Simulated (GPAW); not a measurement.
**A GW run on LiF (Griceite) in GPAW, with inputs changed**

What do changed inputs do to GW on LiF (Griceite)?

Main program and level: GPAW 26.7.0; PBE and many-body steps on it, plane waves.

### Step 1. The starting structure

It takes space group Fm-3m (No. 225, cubic). Conventional cell: a = 4.028 Å, b = 4.028 Å, c = 4.028 Å, α = 90.00°, β = 90.00°, γ = 90.00°. Nearest to Li lie 6 F at 2.01 Å. F has 6 Li at 2.01 Å nearest. Farther neighbours and most contacts between anions are not listed.

Structure file:

```
Li F
1.0
     0.00000    2.01400    2.01400
     2.01400    0.00000    2.01400
     2.01400    2.01400    0.00000
Li F
1 1
Direct
  0.00000 0.00000 0.00000
  0.50000 0.50000 0.50000
```

The cell and positions come from the Crystallography Open Database and are kept as given unless a step says otherwise.

### Step 2. Base

This step: GPAW 26.7.0; G0W0 on PBE, plane waves, PAW.

G0W0 replaces the xc potential by the self-energy, built once from these orbitals. Only a window of levels is corrected, while the sums run over the empty bands that the input names.

The input, run.py:

```python
import json
import numpy as np
from gpaw.mpi import world
from gpaw.response.g0w0 import G0W0

gw = G0W0('full.gpw',
    filename='gw',
    kpts=[0],
    bands=(2, 6),
    ecut=175,
    nbands=85,
    integrate_gamma='WS',
    mpa={'npoles': 4, 'wrange': [0, 40], 'varpi': 20.0, 'eta0': 0.01, 'eta_rest': 1.0, 'alpha': 1})
gw.calculate()
res = {mode: {k: v for k, v in r.items() if k != 'sigma_eskwn'}
       for mode, r in gw.all_results.items()}

if world.rank == 0:
    with open('result.json', 'w') as f:
        json.dump(res, f, default=lambda x: x.tolist())
```

Command:

```
$ mpirun -n 8 gpaw python run.py
```

Numbers of over 12 decimals in the logs are rounded to 6 here.

What it wrote:

```text
Using integrator: PointIntegrator
FrequencyGridDescriptor(from 0.000+0.010j to 40.000+20.000j eV, 8 points)
Nonperiodic BCs:  [False False False]
Using integrator: PointIntegrator
FrequencyGridDescriptor(from 0.000+0.010j to 40.000+20.000j eV, 8 points)
Nonperiodic BCs:  [False False False]
  ___  _ _ _
 |   || | | |
 | | || | | |
 |__ ||_____|
 |___|

BZ k-points: Symmetries present (total): 48

  [... matrices ...]
512 k-points: 8 x 8 x 8 Monkhorst-Pack grid + [1/16,1/16,1/16]
29 k-points in the irreducible part of the Brillouin zone
       k-points in crystal coordinates                weights
   0:     0.00000000    0.00000000    0.00000000          1/512
   1:     0.12500000    0.12500000    0.00000000          6/512
   2:     0.12500000    0.12500000    0.12500000          8/512
   3:     0.25000000    0.12500000    0.12500000         12/512
   4:     0.25000000    0.25000000    0.00000000          6/512
   5:     0.25000000    0.25000000    0.12500000         24/512
   6:     0.25000000    0.25000000    0.25000000          8/512
   7:     0.37500000    0.25000000   -0.37500000         24/512
   8:     0.37500000    0.25000000    0.12500000         24/512
   9:     0.37500000    0.25000000    0.25000000         24/512
          ...
  28:     0.50000000    0.50000000    0.50000000          4/512

Distributing spins, k-points and bands (1 x 1 x 4) over 8 processes
Number of blocks: 1

Quasi particle states:
k-points (IBZ indices): [0]
Band range: (2, 6)
  [... matrices ...]
Computational parameters:
Plane wave cut-off: 175 eV
Number of bands: 85
Coulomb cutoff: None
Broadening: 0.1 eV

fxc modes: GW
Kernel: RPA
Using multipole approximation:
  Number of poles: 4
  Energy range: Re(E[-1]) = 1.470 Hartree
  Imaginary range: Im(E[-1]) = 0.735 Hartree
  Imaginary shift: Im(E[1]) = 0.037 Hartree
  Imaginary Origin shift: Im(E[0])= 0.000 Hartree
Summing all q:

Calculating screened Coulomb potential
No Coulomb truncation
FrequencyGridDescriptor(from 0.000+0.010j to 40.000+20.000j eV, 8 points)
Removing empty qpoint cache files...

Calculating chi0 body with:
    Ground state adapter containing:
    Number of spins: 1
    Number of kpoints: 512
    Number of irreducible kpoints: 29
    Number of completely occupied states: 4
    Number of partially occupied states: 4
    Occupied states memory: 0.35595703125 M / cpu

    Linear response parametrization:
    q_c: [0.0, 0.0, 0.0]
    Number of frequency points: 8
    Planewave cutoff: 175.0
    Number of bands: 85
    Number of planewaves: 65
    Broadening (eta): 1e-06
    comm.size: 8
    kncomm.size: 8
    blockcomm.size: 1

    Memory estimate of potentially large arrays:
        chi0_wGG: 0.515747 M / cpu
Integrating chi0 body.

Symmetries of q_c:
    Direct symmetries (Uq -> q): 48
    Indirect symmetries (TUq -> q): 0
In total 48 allowed symmetries.

  [... matrices ...]
29 groups of equivalent kpoints. 94.3359375% reduction.

Integral kind: response function
Integrating chi0 head and wings.

Symmetries of q_c:
    Direct symmetries (Uq -> q): 48
    Indirect symmetries (TUq -> q): 0
In total 48 allowed symmetries.

  [... matrices ...]
29 groups of equivalent kpoints. 94.3359375% reduction.

Integral kind: response function wings

Calculating chi0 body with:
    Ground state adapter containing:
    Number of spins: 1
    Number of kpoints: 512
    Number of irreducible kpoints: 29
    Number of completely occupied states: 4
    Number of partially occupied states: 4
    Occupied states memory: 0.35595703125 M / cpu

[... the further q-points ...]

Results:
f:      Occupation numbers
eps:     KS-eigenvalues [eV]
vxc:     KS vxc [eV]
exx:     Exact exchange [eV]
sigma:   Self-energies [eV]
dsigma:  Self-energy derivatives
Z:       Renormalization factors
qp:      QP-energies [eV]

k-point 0 (0): (0.000, 0.000, 0.000)                GW
band       f     eps     vxc     exx   sigma  dsigma       Z      qp
                                                                   GW
   2   1.000  -0.676 -24.228 -31.855   4.907  -0.269   0.788  -2.819
   3   1.000  -0.676 -24.228 -31.855   4.907  -0.269   0.788  -2.819
   4   0.000   8.393 -12.400  -7.510  -2.930  -0.138   0.879  10.117
   5   0.000  23.528  -9.361  -2.968  -3.861  -0.147   0.872  25.734
```

It took 66 s on 8 MPI ranks of Intel Xeon 6975P-C (Granite Rapids), shared host; peak memory 1.7 GiB.

This step gave:

```yaml
g0w0_gap_on_the_points_computed: 12.94 eV
least_direct_g0w0_gap_on_the_computed_points: 12.94 eV
z_at_the_valence_top: 0.7882
z_at_the_conduction_bottom: 0.8790
starting_gap_on_the_mesh: 9.070 eV
k_of_the_valence_top: 0, 0, 0
k_of_the_conduction_bottom: 0, 0, 0
```

The gap on the mesh goes from 9.07 eV to 12.94 eV, a correction of +3.87 eV.

### Step 3. Number of poles

Changes to run.py since step 2:

```diff
@@ -12,3 +12,3 @@
     integrate_gamma='WS',
-    mpa={'npoles': 4, 'wrange': [0, 40], 'varpi': 20.0, 'eta0': 0.01, 'eta_rest': 1.0, 'alpha': 1})
+    mpa={'npoles': 2, 'wrange': [0, 60], 'varpi': 20.0, 'eta0': 0.01, 'eta_rest': 1.0, 'alpha': 1})
 gw.calculate()
```

Command:

```
$ mpirun -n 8 gpaw python run.py
```

What it wrote:

```text
Using integrator: PointIntegrator
FrequencyGridDescriptor(from 0.000+0.010j to 60.000+20.000j eV, 4 points)
Nonperiodic BCs:  [False False False]
Using integrator: PointIntegrator
FrequencyGridDescriptor(from 0.000+0.010j to 60.000+20.000j eV, 4 points)
Nonperiodic BCs:  [False False False]
  ___  _ _ _
 |   || | | |
 | | || | | |
 |__ ||_____|
 |___|

BZ k-points: Symmetries present (total): 48

  [... matrices ...]
512 k-points: 8 x 8 x 8 Monkhorst-Pack grid + [1/16,1/16,1/16]
29 k-points in the irreducible part of the Brillouin zone
       k-points in crystal coordinates                weights
   0:     0.00000000    0.00000000    0.00000000          1/512
   1:     0.12500000    0.12500000    0.00000000          6/512
   2:     0.12500000    0.12500000    0.12500000          8/512
[...]
9:     0.37500000    0.25000000    0.25000000         24/512
          ...
  28:     0.50000000    0.50000000    0.50000000          4/512

Distributing spins, k-points and bands (1 x 1 x 4) over 8 processes
Number of blocks: 1

Quasi particle states:
k-points (IBZ indices): [0]
Band range: (2, 6)
  [... matrices ...]
Computational parameters:
Plane wave cut-off: 175 eV
Number of bands: 85
Coulomb cutoff: None
Broadening: 0.1 eV

fxc modes: GW
Kernel: RPA
Using multipole approximation:
  Number of poles: 2
  Energy range: Re(E[-1]) = 2.205 Hartree
  Imaginary range: Im(E[-1]) = 0.735 Hartree
  Imaginary shift: Im(E[1]) = 0.037 Hartree
  Imaginary Origin shift: Im(E[0])= 0.000 Hartree
Summing all q:

Calculating screened Coulomb potential
No Coulomb truncation
FrequencyGridDescriptor(from 0.000+0.010j to 60.000+20.000j eV, 4 points)
Removing empty qpoint cache files...

Calculating chi0 body with:
    Ground state adapter containing:
    Number of spins: 1
    Number of kpoints: 512
    Number of irreducible kpoints: 29
    Number of completely occupied states: 4
    Number of partially occupied states: 4
    Occupied states memory: 0.35595703125 M / cpu

    Linear response parametrization:
    q_c: [0.0, 0.0, 0.0]
    Number of frequency points: 4
    Planewave cutoff: 175.0
    Number of bands: 85
    Number of planewaves: 65
    Broadening (eta): 1e-06
    comm.size: 8
    kncomm.size: 8
    blockcomm.size: 1

    Memory estimate of potentially large arrays:
        chi0_wGG: 0.257874 M / cpu
Integrating chi0 body.

Symmetries of q_c:
    Direct symmetries (Uq -> q): 48
    Indirect symmetries (TUq -> q): 0
In total 48 allowed symmetries.

  [... matrices ...]
29 groups of equivalent kpoints. 94.3359375% reduction.

Integral kind: response function
Integrating chi0 head and wings.

Symmetries of q_c:
    Direct symmetries (Uq -> q): 48
    Indirect symmetries (TUq -> q): 0
In total 48 allowed symmetries.

  [... matrices ...]
29 groups of equivalent kpoints. 94.3359375% reduction.

Integral kind: response function wings

Calculating chi0 body with:
    Ground state adapter containing:
    Number of spins: 1
    Number of kpoints: 512
    Number of irreducible kpoints: 29
    Number of completely occupied states: 4
    Number of partially occupied states: 4
    Occupied states memory: 0.35595703125 M / cpu

[... the further q-points ...]

Results:
f:      Occupation numbers
eps:     KS-eigenvalues [eV]
vxc:     KS vxc [eV]
exx:     Exact exchange [eV]
sigma:   Self-energies [eV]
dsigma:  Self-energy derivatives
Z:       Renormalization factors
qp:      QP-energies [eV]

k-point 0 (0): (0.000, 0.000, 0.000)                GW
band       f     eps     vxc     exx   sigma  dsigma       Z      qp
                                                                   GW
   2   1.000  -0.676 -24.228 -31.855   4.605  -0.225   0.816  -3.142
   3   1.000  -0.676 -24.228 -31.855   4.605  -0.225   0.816  -3.142
   4   0.000   8.393 -12.400  -7.510  -3.033  -0.123   0.890  10.047
   5   0.000  23.528  -9.361  -2.968  -3.890  -0.143   0.875  25.718
```

Run time: 80 s. Hardware: 8 MPI ranks; peak memory 1.7 GiB.

Numbers from this step:

- G0W0 gap on the points computed: 13.19 eV
- least direct G0W0 gap on the computed points: 13.19 eV
- Z at the valence top: 0.8162
- Z at the conduction bottom: 0.8903
- starting gap on the mesh: 9.070 eV
- k of the valence top: 0, 0, 0
- k of the conduction bottom: 0, 0, 0

Against G0W0 in GPAW (8×8×8 mesh, 85 bands, screening to 175 eV, multipole), the gap moves by +0.253 eV.

### Step 4. The runs together

Times are wall times on 8 MPI ranks of Intel Xeon 6975P-C (Granite Rapids), shared host, good to a factor of about two.

```csv
run,mesh,bands,screening cutoff (eV),DFT gap (eV),gap on the mesh (eV),direct (eV),time
base,8×8×8,85,175,9.070,12.936,12.936,66 s
number of poles,8×8×8,85,175,9.070,13.189,13.189,80 s
```

### Step 5. Outcome

```
base            : 12.936 eV
number of poles : 13.189 eV
known limits    : not at the basis limit
```

Number of poles: +0.253 eV against base. Bands and cutoff are finite, so the gap is not at the basis limit. The miss can reach some tenths of an eV and take either sign; the mesh is an error of its own. These stock PAW sets were not made for GW. In the G0W0 runs levels were corrected at 1 k point alone, so a gap called «on the mesh» is the least over those, and an edge elsewhere would be missed.

[Paths, hosts, dates, memory and timing lines, banners, echoed tables and standing remarks are left out of the program output.]

[Logs are printed without paths, hosts, clocks, repeated set-up lines and the standing remarks that a program may print on its own settings, such as how far it seeks lower states.]

[Runs of the session that timed out or met a known fault of the program may be left out.]

[Hosts, paths, dates, database ids (printed as entryN), source tags and the programs' standing remarks are cut or masked in the printed files.]
